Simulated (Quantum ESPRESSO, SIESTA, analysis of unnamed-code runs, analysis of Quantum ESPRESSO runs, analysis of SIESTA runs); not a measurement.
# SiC (F-43m):P_Si, a ladder of methods on one cell (SIESTA and Quantum ESPRESSO), part 3 of 3

Question: at which Fermi levels does P_Si in SiC (F-43m) change its charge, and how much of the answer depends on the basis and the program? The model is a cell of 54 host atoms with 1 Si taken out and 1 P put in.

SIESTA and Quantum ESPRESSO ; SIESTA numerical-orbital DFT, PBEsol, DZP basis, PseudoDojo 0.4.1 potentials converted to PSML; charged supercells in a uniform background, point-charge correction with alignment at far sites.

So far. Step 2 (Band edges): The gap at this level is 1.23 eV. Step 3 (Relaxing each charge state): Against the host's sites the lattice moves most at charge 0 (0.06 Å); the smallest move among the states is 0.06 Å.

### Step 4. Corrections and levels

A charged cell interacts with its images and the background. The point-charge term, screened by the static dielectric constant, takes that out, and the potential far from the defect is aligned with the host's. Chemical potentials: C (diamond), P (black phosphorus) and Si (diamond), run alike.

By state, in eV; the first energy still holds the atoms taken out or put in:

```csv
charge,moment (μB),"energy over the host, electrons at the valence top",point-charge term,potential shift at far sites,its spread,correction
0,1,-71.796,0.000,-,-,0.000
+1,0,-73.618,0.241,0.023,0.009,0.264
```

Potentials at atomic sites for charge +1, some of the atoms; distances and the model charge refer to the site on which the defect was built:

```csv
atom,distance from that site (Å),potential less the host's (eV),point-charge model (eV)
C18,1.835,-0.392,-0.288
Si13,3.097,0.002,-0.014
Si47,3.102,0.001,-0.014
Si53,3.106,0.000,-0.013
C6,3.629,0.034,0.036
C4,3.633,0.038,0.036
Si3,4.383,0.145,0.081
C50,4.766,0.079,0.067
Si15,5.351,0.105,0.081
Si19,5.358,0.117,0.081
C10,5.682,0.114,0.084
```

Over the charge states the far sites scatter by a standard deviation of up to 0.01 eV about the model once its mean shift is taken off, which is the uncertainty of the alignment.

Limit set by the element alone; other compounds of these elements are not counted. Chemical potentials from the elements' reference states: C 0.00 eV, Si -0.50 eV, P 0.00 eV. Formation energies (C-rich), with the Fermi level at the valence top and at the conduction bottom (gap 1.23 eV):

```csv
charge,at valence top (eV),at conduction bottom (eV),correction included (eV)
+1,-0.72,0.51,0.26
0,0.83,0.83,0.00
```

```json
{"Fermi level (eV)": "0.00", "lowest formation energy (eV)": "-0.72"}
{"Fermi level (eV)": "0.11", "lowest formation energy (eV)": "-0.61"}
{"Fermi level (eV)": "0.22", "lowest formation energy (eV)": "-0.50"}
{"Fermi level (eV)": "0.34", "lowest formation energy (eV)": "-0.39"}
{"Fermi level (eV)": "0.45", "lowest formation energy (eV)": "-0.28"}
{"Fermi level (eV)": "0.56", "lowest formation energy (eV)": "-0.16"}
{"Fermi level (eV)": "0.67", "lowest formation energy (eV)": "-0.05"}
{"Fermi level (eV)": "0.79", "lowest formation energy (eV)": "0.06"}
{"Fermi level (eV)": "0.90", "lowest formation energy (eV)": "0.17"}
{"Fermi level (eV)": "1.01", "lowest formation energy (eV)": "0.29"}
{"Fermi level (eV)": "1.12", "lowest formation energy (eV)": "0.40"}
{"Fermi level (eV)": "1.23", "lowest formation energy (eV)": "0.51"}
```

Limit set by the element alone; other compounds of these elements are not counted. Chemical potentials from the elements' reference states: Si 0.00 eV, C -0.50 eV, P 0.00 eV. Formation energy by charge state (Si-rich; gap 1.23 eV):

```csv
charge,at valence top (eV),at conduction bottom (eV),correction included (eV)
+1,-0.22,1.01,0.26
0,1.33,1.33,0.00
```

| Fermi level (eV) | lowest formation energy (eV) |
| --- | --- |
| 0.00 | -0.22 |
| 0.11 | -0.11 |
| 0.22 | 0.00 |
| 0.34 | 0.11 |
| 0.45 | 0.22 |
| 0.56 | 0.34 |
| 0.67 | 0.45 |
| 0.79 | 0.56 |
| 0.90 | 0.67 |
| 1.01 | 0.79 |
| 1.12 | 0.90 |
| 1.23 | 1.01 |

So at this level: (+1/0) at 1.56 eV (1.82 without the correction), in a gap of 1.23 eV. (+1/0) lies outside the gap, so the charge beyond is not the lowest at any Fermi level in the gap, within the error of the correction.

### Step 5. Quantum ESPRESSO, plane waves, PBEsol, 2×2×2

The same functional and the same PseudoDojo potentials in plane waves, on the same structures: what changes is the basis alone.

pw.in

```
&CONTROL
  calculation = 'scf'
  prefix = 'pwscf'
  outdir = './tmp'
  pseudo_dir = './pseudo'
  tprnfor = .true.
  disk_io = 'low'
/
&SYSTEM
  ibrav = 0
  nat = 54
  ntyp = 3
  ecutwfc = 82
  nbnd = 112
  occupations = 'smearing'
  smearing = 'fd'
  degauss = 0.00073499
  tot_charge = 1
  nosym = .true.
/
&ELECTRONS
  conv_thr = 5d-08
  electron_maxstep = 100
  mixing_beta = 0.5
/
ATOMIC_SPECIES
Si    28.0850 Si.upf
C     12.0110 C.upf
P     30.9738 P.upf
CELL_PARAMETERS angstrom
   0.0000030000    6.5644080000    6.5644080000
   6.5644080000    0.0000030000    6.5644080000
   6.5644080000    6.5644080000    0.0000030000
ATOMIC_POSITIONS crystal
Si     0.0001356557    0.0008495056   -0.0003081012
C      0.0837906291    0.0838118039    0.0827727150
[... 14 atom lines left out ...]
Si     0.0016264236    0.6652859632    0.6642479407
C      0.0912637354    0.7477730459    0.7468264254
[... 11 atom lines left out ...]
C      0.4144522040    0.4242800559    0.7477997046
[... 3 atom lines left out ...]
C      0.4144816052    0.7475795783    0.4236563895
P      0.3337935426    0.6667806145    0.6661909190
C      0.4150715314    0.7474314330    0.7467646552
[... 17 atom lines left out ...]
C      0.7508528381    0.7500122440    0.7494594140
K_POINTS automatic
2 2 2 1 1 1
```

pp_potential.in

```
&INPUTPP
  prefix = 'pwscf'
  outdir = './tmp'
  filplot = 'potential.dat'
  plot_num = 11
/
&PLOT
  nfile = 1
  filepp(1) = 'potential.dat'
  iflag = 3
  output_format = 6
  fileout = 'potential.cube'
/
```

On the command line:

```bash
$ OMP_NUM_THREADS=1 pw.x -in pw.in > pw.out
$ OMP_NUM_THREADS=1 pp.x -in pp_potential.in > pp_potential.out
```

Log:

```text
This program is part of the open-source Quantum ESPRESSO suite
     for quantum simulation of materials; please cite
         "P. Giannozzi et al., J. Phys.:Condens. Matter 21 395502 (2009);
         "P. Giannozzi et al., J. Phys.:Condens. Matter 29 465901 (2017);
         "P. Giannozzi et al., J. Chem. Phys. 152 154105 (2020);
          URL
     in publications or presentations arising from this work. More details at

     Subspace diagonalization in iterative solution of the eigenvalue problem:
     a serial algorithm will be used

     G-vector sticks info
     --------------------
     sticks:   dense  smooth     PW     G-vecs:    dense   smooth      PW
     Sum        6961    6961   1813               383135   383135   51253

     Using Slab Decomposition

     bravais-lattice index     =            0
     lattice parameter (alat)  =      17.5432  a.u.
     unit-cell volume          =    3817.7985 (a.u.)^3
     number of atoms/cell      =           54
     number of atomic types    =            3
     number of electrons       =       216.00
     number of Kohn-Sham states=          112
     kinetic-energy cutoff     =      82.0000  Ry
     charge density cutoff     =     328.0000  Ry
     scf convergence threshold =      5.0E-08
     mixing beta               =       0.5000
     number of iterations used =            8  plain     mixing
     Exchange-correlation= PBESOL
                           (   1   4  10   8   0   0   0)

     celldm(1)=  17.543225  celldm(2)=   0.000000  celldm(3)=   0.000000
     celldm(4)=   0.000000  celldm(5)=   0.000000  celldm(6)=   0.000000

     crystal axes: (cart. coord. in units of alat)
               a(1) = (   0.000000   0.707107   0.707107 )
               a(2) = (   0.707107   0.000000   0.707107 )
               a(3) = (   0.707107   0.707107   0.000000 )

     reciprocal axes: (cart. coord. in units 2 pi/alat)
               b(1) = ( -0.707107  0.707107  0.707107 )
               b(2) = (  0.707107 -0.707107  0.707107 )
               b(3) = (  0.707107  0.707107 -0.707107 )

     PseudoPot. # 1 for Si read from file:
     Si.upf
     Pseudo is Norm-conserving + core correction, Zval =  4.0
     Generated using ONCVPSP code by D. R. Hamann
     Using radial grid of 1510 points,  6 beta functions with:
                l(1) =   0
                l(2) =   0
                l(3) =   1
                l(4) =   1
                l(5) =   2
                l(6) =   2

     PseudoPot. # 2 for C  read from file:
     C.upf
     Pseudo is Norm-conserving + core correction, Zval =  4.0
     Generated using ONCVPSP code by D. R. Hamann
     Using radial grid of 1248 points,  4 beta functions with:
[...]
PseudoPot. # 3 for P  read from file:
     P.upf
     Pseudo is Norm-conserving + core correction, Zval =  5.0
     Generated using ONCVPSP code by D. R. Hamann
     Using radial grid of 1298 points,  6 beta functions with:
[...]
l(4) =   1
                l(5) =   2
                l(6) =   2

     atomic species   valence    mass     pseudopotential
     Si                4.00    28.08500     Si( 1.00)
     C                 4.00    12.01100     C ( 1.00)
     P                 5.00    30.97380     P ( 1.00)

     No symmetry found

   Cartesian axes

     site n.     atom                  positions (alat units)
         1        Si     tau(   1) = (   0.0003828  -0.0001219   0.0006966  )
         2        C      tau(   2) = (   0.1177931   0.1177781   0.1185128  )
         3        Si     tau(   3) = (   0.2352593   0.2350245   0.0002543  )
         4        C      tau(   4) = (   0.3536131   0.3529903   0.1177097  )
         5        Si     tau(   5) = (   0.4720252   0.4706253   0.0019559  )
         6        C      tau(   6) = (   0.5891535   0.5892663   0.1182070  )
         7        Si     tau(   7) = (   0.2357360   0.0003050   0.2360584  )
[...]
total energy              =    -559.89105870 Ry
     estimated scf accuracy    <       0.42449668 Ry

     iteration #  3     ecut=    82.00 Ry     beta= 0.50
     Davidson diagonalization with overlap
     ethr =  1.97E-04,  avg # of iterations =  7.0

     total energy              =    -559.90326322 Ry
     estimated scf accuracy    <       0.13177453 Ry

     iteration #  4     ecut=    82.00 Ry     beta= 0.50
     Davidson diagonalization with overlap
     ethr =  6.10E-05,  avg # of iterations =  6.0

     total energy              =    -559.91825392 Ry
     estimated scf accuracy    <       0.02291168 Ry

     iteration #  5     ecut=    82.00 Ry     beta= 0.50
     Davidson diagonalization with overlap
     ethr =  1.06E-05,  avg # of iterations =  4.5

     total energy              =    -559.92047208 Ry
     estimated scf accuracy    <       0.01195028 Ry

     iteration #  6     ecut=    82.00 Ry     beta= 0.50
     Davidson diagonalization with overlap
     ethr =  5.53E-06,  avg # of iterations =  5.8

     total energy              =    -559.91952979 Ry
     estimated scf accuracy    <       0.00221193 Ry

[...]
total energy              =    -559.92052655 Ry
[...]
total energy              =    -559.92074610 Ry
[...]
total energy              =    -559.92093370 Ry
[...]
iteration # 10     ecut=    82.00 Ry     beta= 0.50
     Davidson diagonalization with overlap
     ethr =  9.34E-10,  avg # of iterations =  8.8

     total energy              =    -559.92094236 Ry
     estimated scf accuracy    <       0.00001785 Ry

     iteration # 11     ecut=    82.00 Ry     beta= 0.50
     Davidson diagonalization with overlap
     ethr =  9.34E-10,  avg # of iterations =  3.0

     total energy              =    -559.92094343 Ry
     estimated scf accuracy    <       0.00000150 Ry

     iteration # 12     ecut=    82.00 Ry     beta= 0.50
     Davidson diagonalization with overlap
     ethr =  6.94E-10,  avg # of iterations =  2.0

     End of self-consistent calculation

          k = 0.1768 0.1768 0.1768 ( 47834 PWs)   bands (ev):

    -6.2762  -5.2659  -4.6124  -4.1723  -4.1719  -3.9055  -3.8067  -3.8061
    -3.6488  -3.5318  -3.5314  -3.0908  -2.6381  -2.5432  -2.5425  -2.3272
    -2.1485  -2.1480  -1.5553  -1.5539  -1.5438  -1.3814  -1.3406  -1.3401
    -1.2697  -1.1660  -1.1655   0.8884   1.5216   1.9216   1.9238   1.9865
     2.0613   2.0621   2.1071   2.1104   2.1142   2.3018   2.3044   2.3377
     2.6000   2.6005   2.6300   3.2201   3.2928   3.2936   3.5329   3.6354
[...]
k =-0.1768-0.1768 0.5303 ( 47855 PWs)   bands (ev):

[...]
k =-0.1768 0.5303-0.1768 ( 47855 PWs)   bands (ev):

[...]
k =-0.5303 0.1768 0.1768 ( 47855 PWs)   bands (ev):

[...]
7.3409   7.3526   7.4509   7.4688   7.5824   7.6756   7.7471   7.7601
     7.8202   7.8452   7.8632   7.9106   8.0269   8.0710   8.4734   8.5137
     8.5406   8.6327   8.8649   9.0760  11.0047  12.1968  12.2143  12.7154

     the Fermi energy is    10.4178 ev

!    total energy              =    -559.92094391 Ry
     estimated scf accuracy    <       0.00000001 Ry
     smearing contrib. (-TS)   =       0.00000000 Ry
     internal energy E=F+TS    =    -559.92094391 Ry

     The total energy is F=E-TS. E is the sum of the following terms:
     one-electron contribution =     147.57823051 Ry
     hartree contribution      =      62.55649667 Ry
     xc contribution           =    -202.21691509 Ry
     ewald contribution        =    -567.83875600 Ry

     convergence has been achieved in  12 iterations

     Forces acting on atoms (cartesian axes, Ry/au):

     atom    1 type  1   force =     0.00023227    0.00036117   -0.00046526
     atom    2 type  2   force =    -0.00034531    0.00032609   -0.00056075
     atom    3 type  1   force =     0.00044347    0.00005147    0.00026952
     atom    4 type  2   force =    -0.00032217    0.00070426    0.00100840
     atom    5 type  1   force =     0.00016333   -0.00023345    0.00120941
     atom    6 type  2   force =     0.00034464    0.00006434    0.00016397
[...]
atom   52 type  2   force =     0.00036530    0.00054359   -0.00027469
     atom   53 type  1   force =    -0.00007437    0.00095022    0.00059109
     atom   54 type  2   force =     0.00111650   -0.00010226   -0.00010132

     Total force =     0.009363     Total SCF correction =     0.000109

=------------------------------------------------------------------------------=
   JOB DONE.
=------------------------------------------------------------------------------=
```

On the kept structures the largest force at this level is 0.09 eV/Å, so they are close to rest here too.

At charge 0 filled and empty levels, counted over both spins and all k-points, touch or overlap: the last carrier shares a level or a band, or the held moment keeps an electron of one spin above an empty level of the other.

By state, in eV; the first energy still holds the atoms taken out or put in:

```csv
charge,moment (μB),"energy over the host, electrons at the valence top",point-charge term,potential shift at far sites,its spread,correction
0,1,-71.771,0.000,-,-,0.000
+1,0,-73.601,0.241,0.014,0.008,0.255
```

Against the first level the gap goes from 1.23 to 1.25 eV, and the level that moves most, (+1/0), from 1.56 to 1.58 eV.

### Step 6. Side by side

Gap and levels in eV, each above its own valence top:

```csv
level of method,gap,(+1/0),runs
"SIESTA, PBEsol, DZP, 2×2×2",1.23,1.56,relaxations
"Quantum ESPRESSO, plane waves, PBEsol, 2×2×2",1.25,1.58,single points
```

Values below zero or above the gap of their row lie outside the gap.

### Step 7. Outcome

| Quantity | Value |
| --- | --- |
| gap of the host (SIESTA, PBEsol) | 1.23 eV |
| largest difference in a level, orbitals against plane waves | 0.02 eV |
| difference in the gap, orbitals less plane waves | -0.02 eV |

At the level trusted most (SIESTA, PBEsol, DZP, 2×2×2) no transition falls inside the gap of 1.23 eV: charge +1 is lowest across it. Orbitals and plane waves agree on the levels within 0.02 eV ((+1/0) differs most) and on the gap within 0.02 eV, so the orbital basis serves for these levels. Of the charges placed (0 and +1), +1 is the lowest from 0.02 eV above the valence top to 0.02 eV below the conduction bottom, a gap of 1.23 eV. (+1/0) reaches a band edge before or after the correction; the carrier may then sit in a band, where the point-charge correction doesn't apply and the value depends on how these k-points fill the band, which is not corrected here. Only the charges 0 and +1 were placed; others may be stable too. Compounds of P with the host's elements are not counted; they lower the chemical potential of the dopant and raise these formation energies. What this leaves open: PBEsol makes the gap too small and tends to spread out bound carriers.

Calculation against experiment:

```
                         quantity  measured  PBEsol PseudoDojo, SIESTA  PBEsol PseudoDojo, Quantum ESPRESSO
band gap (gap on the k-mesh) (eV)       2.4            1.23 (-1.17 eV)                      1.25 (-1.15 eV)
```

Measured values from pmc:7200658 (2020).

How well it matches: For the band gap, of the levels listed nearest comes PBEsol PseudoDojo, Quantum ESPRESSO (-1.15 eV) and farthest PBEsol PseudoDojo, SIESTA (-1.17 eV). Local and semilocal functionals usually give gaps below the measured ones. The computed gap is read on a k-mesh, which can miss the band edges. Zero-point and thermal motion shift the measured gap.

[Logs are printed without paths, hosts, clocks, repeated set-up lines and the standing remarks that a program may print on its own settings, such as how far it seeks lower states.]

[Hosts, paths, dates, database ids (printed as entryN), source tags and the programs' standing remarks are cut or masked in the printed files.]

[For some hosts the program warned that the k-mesh of the response run may be too coarse for force constants and the static dielectric constant; such warnings are not shown here.]

[Charge tables in the logs are Mulliken or Hirshfeld populations, whose sizes and signs can differ; where basis functions stand at a vacancy, SIESTA counts their charge against the missing atom's valence.]

[In relaxation paths of CP2K, step 0 can be the structure after the first move, since the trajectory file begins there, and the last row can be the final structure solved once more.]

[This study's Quantum ESPRESSO runs used version 7.5.]
